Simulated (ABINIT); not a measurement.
Two runs on TiO2 (Rutile).

```
Ti O
1.0
     4.59220    0.00000    0.00000
     0.00000    4.59220    0.00000
     0.00000    0.00000    2.95740
Ti O
2 4
Direct
  0.00000 0.00000 0.00000
  0.50000 0.50000 0.50000
  0.30496 0.30496 0.00000
  0.19504 0.80496 0.50000
  0.69504 0.69504 0.00000
  0.80496 0.19504 0.50000
```

The cell and positions come from the Crystallography Open Database and are kept as given unless a step says otherwise.

The first (ABINIT, G0W0 on LDA, norm-conserving files, 2×2×4 mesh, 109 bands, screening to 106.1 eV, Godby-Needs plasmon pole) moved the gap on the mesh from 1.84 eV to 3.29 eV.

What gap does the second give (ABINIT, evGW on LDA, norm-conserving files, 2×2×4 mesh, 109 bands, screening to 106.1 eV, Godby-Needs plasmon pole, carried to self-consistency)?

4.07 eV, that is +0.78 eV from the first. Updating W too weakens the screening and widens the gap further.

The 2×2×4 mesh is coarse for this cell, which bears on the long-range parts of exchange and screening.

In the updated screening the q = 0 part is built from Kohn-Sham bands under a rigid shift, the other q from the quasiparticle levels.

Wall times in the study that this comes from, which may hold more runs than are used here (ABINIT, LDA, TiO2, 6 atoms, cutoff 38 Ha), all on 4 MPI ranks of Arm Neoverse V1, shared host:

| run | k-mesh | bands | screening cutoff | frequencies | runs | wall time |
| --- | --- | --- | --- | --- | --- | --- |
| SCF | 4×4×8 | – | – | – | 1 | 65 s |
| states at fixed density | 2×2×4 | 119 | – | – | 1 | 46 s |
| screening | 2×2×4 | 109 | 3.9 Ha | plasmon pole | 1 | 44 s |
| G0W0 self-energy | 2×2×4 | 109 | 3.9 Ha | plasmon pole | 1 | 15 s |
| screening, one cycle | 2×2×4 | 109 | 3.9 Ha | plasmon pole | 6 | 21 to 26 s each |
| evGW self-energy, one cycle | 2×2×4 | 109 | 3.9 Ha | plasmon pole | 3 | 87 s each |

Each time is that of one step. Some steps read the files of earlier runs, which need not all be listed here.

[Paths, hosts, dates, memory and timing lines, banners, echoed tables and standing remarks are left out of the program output.]

[Logs are printed without paths, hosts, clocks, repeated set-up lines and the standing remarks that a program may print on its own settings, such as how far it seeks lower states.]

[Runs of the session that timed out or met a known fault of the program may be left out.]

[Hosts, paths, dates, database ids (printed as entryN), source tags and the programs' standing remarks are cut or masked in the printed files.]

[G0W0 gaps are taken among the corrected bands and points alone; a level outside them can change the order at an edge.]

[Where the unnamed code stands beside ABINIT at settings called matched, ABINIT's density can come from a denser mesh and the files from another edition; pairs whose starting gaps differed by over 0.03 eV were left out, so agreement reads better than it is.]
